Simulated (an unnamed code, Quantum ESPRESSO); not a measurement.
# BaTiO3 [001], rhombohedral: pulling along c

The c axis is held at a set length while the cell relaxes sideways. How do the lateral strain and the stress follow? The strained cell has c along the load; unstrained it is a = 5.6346 Å, b = 5.6346 Å, c = 6.9250 Å, α = 90.00°, β = 90.00°, γ = 120.00°, with 15 atoms.

Calculated with the unnamed code, PBEsol, PAW files of the set soft_1, cutoff 600 eV, Fermi–Dirac smearing 0.02 eV, k-mesh 6×6×4, no spin polarisation, no spin-orbit coupling.

```
ε_c (%)   a (Å)   c (Å)  ε_a (%)  σ (GPa, tension positive)
     −3  5.6595  6.7173    0.442                      −8.14
     −2  5.6501  6.7865    0.275                      −5.22
      0  5.6346  6.9250    0.000                       0.00
      1  5.6283  6.9943   −0.112                       2.28
      2  5.6224  7.0635   −0.217                       4.33
      3  5.6173  7.1328   −0.306                       6.17
```

**Question.** Fit both responses and give the free strain and the stress at −1 %, a row left out above.

Least squares with y = y0 + y1 ε + y2 ε² (ε in %) gives ε_a = 0.001 + (−0.1240) ε + (0.0074) ε² and σ = 0.00 + (2.386) ε + (−0.110) ε² GPa. The linear terms put the ratio of free to applied strain at −0.124 and the Young modulus at 239 GPa.

At −1 % the free strain comes out as 0.133 %. The run itself gives 0.128 %, so the estimate misses by 0.005 %; the fitted rows themselves lie up to 0.004 % off the law.

The stress comes out as −2.50 GPa. The run itself gives −2.50 GPa, so the estimate misses by 0.00 GPa, a rounding's worth.

The negative ε² term means that the crystal stiffens in compression and softens in tension.

The same fit over all rows at other levels or in other programs gives the strain ratio = −0.121 with PBEsol (Quantum ESPRESSO, GBRV).

Measured cost of this study's runs, whether or not they are used above (PBEsol, BaTiO3), on shared hosts:

| program | run | atoms | k-mesh | cutoff | hardware | runs | wall time |
| --- | --- | --- | --- | --- | --- | --- | --- |
| unnamed code | cell relaxation and bands | 15 | 6×6×4 | 600 eV | 4 threads of Arm Neoverse V2 | 4 | 85 s to 3.7 min each |
| unnamed code | cell relaxation | 5 | 7×7×7 | 600 eV | 4 threads of Arm Neoverse V1 | 1 | 24 s |
| unnamed code | cell relaxation and bands | 15 | 6×6×4 | 600 eV | 4 threads of Arm Neoverse V1 | 3 | 2.9 to 3.3 min each |

[Logs are printed without paths, hosts, clocks, repeated set-up lines and the standing remarks that a program may print on its own settings, such as how far it seeks lower states.]

[This study's Quantum ESPRESSO runs used version 7.5.]
